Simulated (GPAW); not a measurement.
# Cost against accuracy in the optics of K2S

How far do the settings move the optical read-outs of K2S?

Calculated with GPAW 26.7.0; DFT, revPBE, plane-wave PAW (GPAW data sets), scalar-relativistic, RPA, optical limit.

**1. The starting structure**

It takes space group Cmcm (No. 63, orthorhombic). The conventional cell has a = 5.094 Å, b = 8.772 Å, c = 6.529 Å, α = 90.00°, β = 90.00°, γ = 90.00°. K has 8 K at 3.26 to 3.42 Å and 6 S at 3.33 to 3.41 Å nearest. Nearest to K lie 5 S at 2.77 to 3.26 Å. S has 11 K at 2.77 to 3.41 Å nearest. Farther neighbours and most contacts between anions are not listed.

**2. Ground state**

The self-consistent density comes first; it also tells whether there is a gap, which decides the occupations and the need for a Drude term.

This step: DFT, revPBE, plane-wave PAW (GPAW data sets), scalar-relativistic, ground state (GPAW 26.7.0).

The input, gs.py:

```python
from ase import Atoms
from ase.dft.bandgap import bandgap
from gpaw import GPAW, PW, FermiDirac

atoms = Atoms(['K', 'K', 'K', 'K', 'S', 'S'],
              cell=[[2.54698000, -4.38580000, 0.00000000],
                    [2.54698000, 4.38580000, 0.00000000],
                    [0.00000000, 0.00000000, 6.52940000]],
              scaled_positions=[[0.00000000, 0.00000000, 0.50000000],
                                [0.00000000, 0.00000000, 0.00000000],
                                [0.65700000, 0.34300000, 0.75000000],
                                [0.34300000, 0.65700000, 0.25000000],
                                [0.34100000, 0.65900000, 0.75000000],
                                [0.65900000, 0.34100000, 0.25000000]],
              pbc=[True, True, True])
atoms.calc = GPAW(mode=PW(500), xc='revPBE', kpts={'size': (5, 5, 4), 'gamma': True},
                  occupations=FermiDirac(0.05), maxiter=150, txt='gs.txt')
print('energy (eV)', atoms.get_potential_energy())
print('Fermi level (eV)', atoms.calc.get_fermi_level())
print('valence electrons', atoms.calc.get_number_of_electrons())
print('gap (eV)', bandgap(atoms.calc, output=None)[0])
print('direct gap (eV)', bandgap(atoms.calc, direct=True, output=None)[0])
atoms.calc.write('gs.gpw')
```

Launch:

```sh
OMP_NUM_THREADS=1 python gs.py
```

Numbers of over 12 decimals in the logs are rounded to 6 here.

What it wrote:

```text
__  _  _
 | _ |_)|_||  |
 |__||  | ||/\| - 26.7.0

Versions:
  Python: 3.12.14
  ASE:    3.29.0
  Numpy:  2.5.5
  Scipy:  1.18.1
  Libxc:  7.0.0

Input parameters:
  mode=PW(ecut=500.0),
  kpts=MonkhorstPack(size=(5, 5, 4), gamma=True),
  maxiter=150,
  occupations=Occupations(name='fermi-dirac', width=0.05, fixmagmom=False),
  xc=XC(name='revPBE')

Diagonalizing LCAO Hamiltonian
Converting LCAO to pw mode

[...]
|         16 |        -6.223 |     2.000 |
|         17 |        -5.917 |     2.000 |
[...]
|         26 |         8.552 |     0.000 |
|         27 |        10.096 |     0.000 |

Gap: 2.997 eV
Transition (v -> c):
  (s=0, k=0, n=23, [0.00, 0.00, 0.00]) -> (s=0, k=0, n=24, [0.00, 0.00, 0.00])
No difference between direct/indirect transitions

--- standard output ---
energy (eV) -16.985556
Fermi level (eV) 5.306036
valence electrons 48.0
gap (eV) 2.996519
direct gap (eV) 2.996519
[key lines of the parts left out:]
Converged in 9 steps
Free energy:     -16.985556
dipole moment: (-37.181216, -0.000000, -23.829300)  # |e|*Ang
```

Wall time 1.9 min (1 thread of Arm Neoverse N1, shared host); peak memory 0.24 GiB.

Numbers from this step:

```
energy                 : -16.99 eV
Fermi energy           : 5.306 eV
gap on the k-mesh      : 2.997 eV
direct gap on the mesh : 2.997 eV
electrons              : 48
```

There is a gap, 3.00 eV on this mesh (points off the mesh can give less), so no carriers' term is needed.

**3. Bands for the response**

At the fixed density, many empty bands are solved on the mesh of the response, since the spectrum sums over them.

This step: DFT, revPBE, plane-wave PAW (GPAW data sets), scalar-relativistic, bands at fixed density (GPAW 26.7.0).

The input, nscf.py:

```python
from ase.dft.bandgap import bandgap
from gpaw import GPAW, FermiDirac

calc = GPAW('gs.gpw').fixed_density(kpts={'size': (6, 6, 4), 'gamma': True}, nbands=77, convergence={'bands': 71},
                                    occupations=FermiDirac(0.001), txt='nscf.txt')
print('gap (eV)', bandgap(calc, output=None)[0])
print('direct gap (eV)', bandgap(calc, direct=True, output=None)[0])
print('top band over the Fermi level (eV)', min(calc.get_eigenvalues(kpt=k)[70] for k in range(len(calc.get_ibz_k_points()))) - calc.get_fermi_level())
calc.write('full.gpw', mode='all')
```

Launch:

```sh
OMP_NUM_THREADS=1 python nscf.py
```

What it wrote:

```text
Diagonalizing LCAO Hamiltonian
Converting LCAO to pw mode
convergence criteria:
- Maximum integral of absolute [eigenst]ate change: 4e-08 eV^2 / valence electron
maximum number of iterations: 150

SCF iterations
|iter     |      energy | eigst |  dens |
|iter:   1||             | +3.47 |       |
|iter:   2||             | +2.29 |       |
|iter:   3||             | +1.38 |       |
[...]
|iter:  19||             | -6.76 |       |
|iter:  20||             | -7.10 |       |
|iter:  21||             | -7.42c|       |
SCF steps: 21
  __  _  _
 | _ |_)|_||  |
 |__||  | ||/\| - 26.7.0

Versions:
  Python: 3.12.14
  ASE:    3.29.0
  Numpy:  2.5.5
  Scipy:  1.18.1
  Libxc:  7.0.0

Input parameters:
  mode=PW(ecut=500.0),
  convergence={'bands': 71},
  gpts=array([27, 27, 35]),
  kpts=MonkhorstPack(size=(6, 6, 4), gamma=True),
  maxiter=150,
  nbands=77,
  occupations=Occupations(name='fermi-dirac', width=0.001, fixmagmom=False),
  parallel={},
  xc=XC(name='revPBE')

--- standard output ---
gap (eV) 2.996519
direct gap (eV) 2.996519
top band over the Fermi level (eV) 17.919995
```

Elapsed: 16 min, on 1 thread; peak memory 0.45 GiB.

**4. Dielectric function, RPA**

Local fields let the induced charge screen the field inside the cell, which as a rule lowers ε, most along directions where the density is uneven.

This step: DFT, revPBE, plane-wave PAW (GPAW data sets), scalar-relativistic, RPA, optical limit (GPAW 26.7.0).

The input, df.py:

```python
from gpaw.response.df import DielectricFunction

df = DielectricFunction('full.gpw', frequencies={'type': 'nonlinear', 'domega0': 0.03, 'omega2': 8},
                        ecut=30,
                        eta=0.2,
                        nbands=71,
                        txt='df.txt')
for direction in ['x', 'y', 'z']:
    df.get_dielectric_function(xc='RPA', direction=direction, filename=f'df_{direction}.csv')
```

Launch:

```sh
OMP_NUM_THREADS=1 python df.py
```

What it wrote:

```text
Using integrator: PointIntegrator
NonLinearFrequencyDescriptor(from 0.000 to 51.418 eV, 469 points)
Nonperiodic BCs:  [False False False]
Using integrator: PointIntegrator
NonLinearFrequencyDescriptor(from 0.000 to 51.418 eV, 469 points)
Nonperiodic BCs:  [False False False]

Calculating chi0 body with:
    Ground state adapter containing:
    Number of spins: 1
    Number of kpoints: 144
    Number of irreducible kpoints: 47
    Number of completely occupied states: 24
    Number of partially occupied states: 24

    Linear response parametrization:
    q_c: [0.0, 0.0, 0.0]
[...]
Calculating chi0 optical extensions with:
    Ground state adapter containing:
    Number of spins: 1
    Number of kpoints: 144
    Number of irreducible kpoints: 47
    Number of completely occupied states: 24
    Number of partially occupied states: 24

    Linear response parametrization:
    Number of frequency points: 469
    Planewave cutoff: 30.0
    Number of bands: 71
    Number of planewaves: 53
    Broadening (eta): 0.2
Integrating chi0 head and wings.

Symmetries of q_c:
    Direct symmetries (Uq -> q): 4
    Indirect symmetries (TUq -> q): 0
In total 4 allowed symmetries.

47 groups of equivalent kpoints. 67.361111% reduction.

Integral kind: spectral function wings
```

The job ended after 2.2 min (1 thread; peak memory 0.3 GiB).

Read-outs, printed or worked out from the files:

- electronic dielectric constant ε∞, mean over x, y and z (by symmetry where fewer were run): 3.376

Sum at mesh points, not converged in k; values under the direct gap are tails of Lorentzian lines. Im ε against photon energy; read off at these points:

| photon energy (eV) | E ∥ x | E ∥ y | E ∥ z |
| --- | --- | --- | --- |
| 0.00 | 0 | 0 | 0 |
| 0.50 | 0.0102 | 0.0107 | 0.0102 |
| 1.00 | 0.0215 | 0.0225 | 0.0216 |
| 1.50 | 0.0351 | 0.0369 | 0.0358 |
| 2.00 | 0.0536 | 0.0566 | 0.0563 |
| 2.50 | 0.0819 | 0.0876 | 0.0963 |
| 3.00 | 0.135 | 0.150 | 0.251 |
| 3.50 | 0.308 | 0.406 | 0.373 |
| 4.00 | 0.761 | 0.936 | 0.653 |
| 4.50 | 2.04 | 1.96 | 1.60 |
| 5.00 | 2.70 | 2.80 | 2.43 |
| 5.50 | 3.43 | 3.67 | 4.41 |
| 5.56 | 3.66 | 3.81 | 4.52 |
| 5.77 | 4.05 | 3.97 | 4.16 |
| 6.00 | 3.94 | 3.91 | 4.35 |
| 6.23 | 4.00 | 4.02 | 4.31 |
| 6.50 | 3.99 | 3.85 | 3.54 |
| 7.00 | 3.75 | 3.77 | 3.08 |
| 7.50 | 2.90 | 3.11 | 2.32 |
| 8.00 | 2.74 | 2.92 | 2.19 |
| 8.50 | 2.70 | 2.83 | 2.35 |
| 9.00 | 2.08 | 2.03 | 2.19 |
| 9.50 | 1.66 | 1.55 | 1.87 |
| 10.00 | 1.26 | 1.24 | 1.38 |
| 10.50 | 1.11 | 1.31 | 1.25 |
| 11.00 | 1.11 | 1.32 | 0.796 |
| 11.50 | 0.928 | 1.25 | 0.692 |
| 12.00 | 0.837 | 1.09 | 0.598 |
| 12.50 | 0.961 | 1.24 | 0.698 |
| 13.00 | 0.870 | 0.968 | 0.592 |
| 13.50 | 0.695 | 0.723 | 0.668 |
| 14.00 | 0.606 | 0.654 | 0.706 |
| 14.50 | 0.700 | 0.662 | 0.595 |
| 15.00 | 0.868 | 0.864 | 0.669 |
| 15.50 | 0.831 | 0.863 | 0.742 |
| 16.00 | 0.795 | 0.797 | 0.823 |
| 16.50 | 0.970 | 0.915 | 0.793 |
| 17.00 | 1.11 | 1.18 | 0.848 |
| 17.50 | 1.05 | 1.14 | 1.27 |

The Im ε (E ∥ x) has its highest peak at 5.77 eV. 

**5. Long-range kernel, α = 0.2 with scissors of 1.5 eV**

A model kernel that shifts strength to the edge, as excitons do.

This step: DFT, revPBE, plane-wave PAW (GPAW data sets), scalar-relativistic, linear-response TDDFT with the long-range kernel, α = 0.2, optical limit (GPAW 26.7.0).

The input, df.py:

```python
from gpaw.response.df import DielectricFunction

df = DielectricFunction('full.gpw', frequencies={'type': 'nonlinear', 'domega0': 0.03, 'omega2': 8},
                        ecut=30,
                        eta=0.2,
                        nbands=71,
                        eshift=1.5,
                        txt='df.txt')
for direction in ['x']:
    df.get_dielectric_function(xc='LR0.2', direction=direction, filename=f'df_{direction}.csv')
```

Launch:

```sh
OMP_NUM_THREADS=1 python df.py
```

What it wrote:

```text
Using integrator: PointIntegrator
NonLinearFrequencyDescriptor(from 0.000 to 51.418 eV, 469 points)
Nonperiodic BCs:  [False False False]
Using integrator: PointIntegrator
NonLinearFrequencyDescriptor(from 0.000 to 51.418 eV, 469 points)
Nonperiodic BCs:  [False False False]

Calculating chi0 body with:
    Ground state adapter containing:
    Number of spins: 1
    Number of kpoints: 144
    Number of irreducible kpoints: 47
    Number of completely occupied states: 24
    Number of partially occupied states: 24

    Linear response parametrization:
    q_c: [0.0, 0.0, 0.0]
[...]
Calculating chi0 optical extensions with:
    Ground state adapter containing:
    Number of spins: 1
    Number of kpoints: 144
    Number of irreducible kpoints: 47
    Number of completely occupied states: 24
    Number of partially occupied states: 24

    Linear response parametrization:
    Number of frequency points: 469
    Planewave cutoff: 30.0
    Number of bands: 71
    Number of planewaves: 53
    Broadening (eta): 0.2
Integrating chi0 head and wings.

Symmetries of q_c:
    Direct symmetries (Uq -> q): 4
    Indirect symmetries (TUq -> q): 0
In total 4 allowed symmetries.

47 groups of equivalent kpoints. 67.361111% reduction.

Integral kind: spectral function wings
```

It took 2.1 min on 1 thread; peak memory 0.31 GiB.

Read-outs, printed or worked out from the files:

* electronic dielectric constant ε∞ along x: 3.087

The runs together. Im ε against photon energy; read off at these points:

| photon energy (eV) | base run | long-range kernel, α = 0.2 with scissors of 1.5 eV |
| --- | --- | --- |
| 0.00 | 0 | 0 |
| 0.50 | 0.0102 | 0.00557 |
| 1.00 | 0.0215 | 0.0115 |
| 1.50 | 0.0351 | 0.0180 |
| 2.00 | 0.0536 | 0.0258 |
| 2.50 | 0.0819 | 0.0356 |
| 3.00 | 0.135 | 0.0486 |
| 3.50 | 0.308 | 0.0674 |
| 4.00 | 0.761 | 0.0976 |
| 4.50 | 2.04 | 0.157 |
| 5.00 | 2.70 | 0.352 |
| 5.50 | 3.43 | 0.879 |
| 5.77 | 4.05 | 1.71 |
| 6.00 | 3.94 | 2.34 |
| 6.50 | 3.99 | 3.03 |
| 7.00 | 3.75 | 3.86 |
| 7.21 | 3.37 | 4.42 |
| 7.50 | 2.90 | 4.22 |
| 8.00 | 2.74 | 4.17 |
| 8.50 | 2.70 | 3.82 |
| 9.00 | 2.08 | 2.93 |
| 9.50 | 1.66 | 2.77 |
| 10.00 | 1.26 | 2.71 |
| 10.50 | 1.11 | 2.07 |
| 11.00 | 1.11 | 1.66 |
| 11.50 | 0.928 | 1.26 |
| 12.00 | 0.837 | 1.12 |
| 12.50 | 0.961 | 1.12 |
| 13.00 | 0.870 | 0.939 |
| 13.50 | 0.695 | 0.850 |
| 14.00 | 0.606 | 0.985 |
| 14.50 | 0.700 | 0.885 |
| 15.00 | 0.868 | 0.709 |
| 15.50 | 0.831 | 0.625 |
| 16.00 | 0.795 | 0.727 |
| 16.50 | 0.970 | 0.899 |
| 17.00 | 1.11 | 0.862 |
| 17.50 | 1.05 | 0.825 |

ε∞ along x goes from 3.38 to 3.09, at about the same cost with the bands' step included (this step alone took 2.1 min, against 2.2 min). Kernel and scissors change together here, so their effects are mixed. The two runs hold different numbers of directions, so their times don't compare closely.

**6. Scissors of 1 eV**

A scissors shift moves all empty bands up rigidly, as a cheap stand-in for the quasiparticle correction.

This step: DFT, revPBE, plane-wave PAW (GPAW data sets), scalar-relativistic, RPA, optical limit (GPAW 26.7.0).

The input, df.py:

```python
from gpaw.response.df import DielectricFunction

df = DielectricFunction('full.gpw', frequencies={'type': 'nonlinear', 'domega0': 0.03, 'omega2': 8},
                        ecut=30,
                        eta=0.2,
                        nbands=71,
                        eshift=1,
                        txt='df.txt')
for direction in ['x']:
    df.get_dielectric_function(xc='RPA', direction=direction, filename=f'df_{direction}.csv')
```

Launch:

```sh
OMP_NUM_THREADS=1 python df.py
```

What it wrote:

```text
Using integrator: PointIntegrator
NonLinearFrequencyDescriptor(from 0.000 to 51.418 eV, 469 points)
Nonperiodic BCs:  [False False False]
Using integrator: PointIntegrator
NonLinearFrequencyDescriptor(from 0.000 to 51.418 eV, 469 points)
Nonperiodic BCs:  [False False False]

Calculating chi0 body with:
    Ground state adapter containing:
    Number of spins: 1
    Number of kpoints: 144
    Number of irreducible kpoints: 47
    Number of completely occupied states: 24
    Number of partially occupied states: 24

    Linear response parametrization:
    q_c: [0.0, 0.0, 0.0]
[...]
Calculating chi0 optical extensions with:
    Ground state adapter containing:
    Number of spins: 1
    Number of kpoints: 144
    Number of irreducible kpoints: 47
    Number of completely occupied states: 24
    Number of partially occupied states: 24

    Linear response parametrization:
    Number of frequency points: 469
    Planewave cutoff: 30.0
    Number of bands: 71
    Number of planewaves: 53
    Broadening (eta): 0.2
Integrating chi0 head and wings.

Symmetries of q_c:
    Direct symmetries (Uq -> q): 4
    Indirect symmetries (TUq -> q): 0
In total 4 allowed symmetries.

47 groups of equivalent kpoints. 67.361111% reduction.

Integral kind: spectral function wings
```

Wall time 2.2 min (1 thread); peak memory 0.31 GiB.

Numbers from this step:

```
electronic dielectric constant ε∞ along x : 3.121
```

The runs together. Im ε against photon energy; read off at these points:

| photon energy (eV) | base run | scissors of 1 eV |
| --- | --- | --- |
| 0.00 | 0 | 0 |
| 0.50 | 0.0102 | 0.00638 |
| 1.00 | 0.0215 | 0.0132 |
| 1.50 | 0.0351 | 0.0209 |
| 2.00 | 0.0536 | 0.0303 |
| 2.50 | 0.0819 | 0.0426 |
| 3.00 | 0.135 | 0.0600 |
| 3.50 | 0.308 | 0.0875 |
| 4.00 | 0.761 | 0.140 |
| 4.50 | 2.04 | 0.313 |
| 5.00 | 2.70 | 0.768 |
| 5.50 | 3.43 | 2.04 |
| 5.77 | 4.05 | 2.49 |
| 6.00 | 3.94 | 2.71 |
| 6.50 | 3.99 | 3.44 |
| 7.00 | 3.75 | 3.95 |
| 7.38 | 3.04 | 4.07 |
| 7.50 | 2.90 | 4.01 |
| 8.00 | 2.74 | 3.78 |
| 8.50 | 2.70 | 2.93 |
| 9.00 | 2.08 | 2.77 |
| 9.50 | 1.66 | 2.74 |
| 10.00 | 1.26 | 2.12 |
| 10.50 | 1.11 | 1.69 |
| 11.00 | 1.11 | 1.28 |
| 11.50 | 0.928 | 1.13 |
| 12.00 | 0.837 | 1.13 |
| 12.50 | 0.961 | 0.942 |
| 13.00 | 0.870 | 0.848 |
| 13.50 | 0.695 | 0.975 |
| 14.00 | 0.606 | 0.888 |
| 14.50 | 0.700 | 0.708 |
| 15.00 | 0.868 | 0.615 |
| 15.50 | 0.831 | 0.712 |
| 16.00 | 0.795 | 0.883 |
| 16.50 | 0.970 | 0.847 |
| 17.00 | 1.11 | 0.812 |
| 17.50 | 1.05 | 0.987 |

ε∞ along x goes from 3.38 to 3.12, at about the same cost with the bands' step included (this step alone took 2.2 min, against 2.2 min). The two runs hold different numbers of directions, so their times don't compare closely.

[end of part 1 of 2]

[Machine, clock and banner lines and Python warnings are left out of the logs.]

[Logs are printed without paths, hosts, clocks, repeated set-up lines and the standing remarks that a program may print on its own settings, such as how far it seeks lower states.]

[Hosts, paths, dates, database ids (printed as entryN), source tags and the programs' standing remarks are cut or masked in the printed files.]
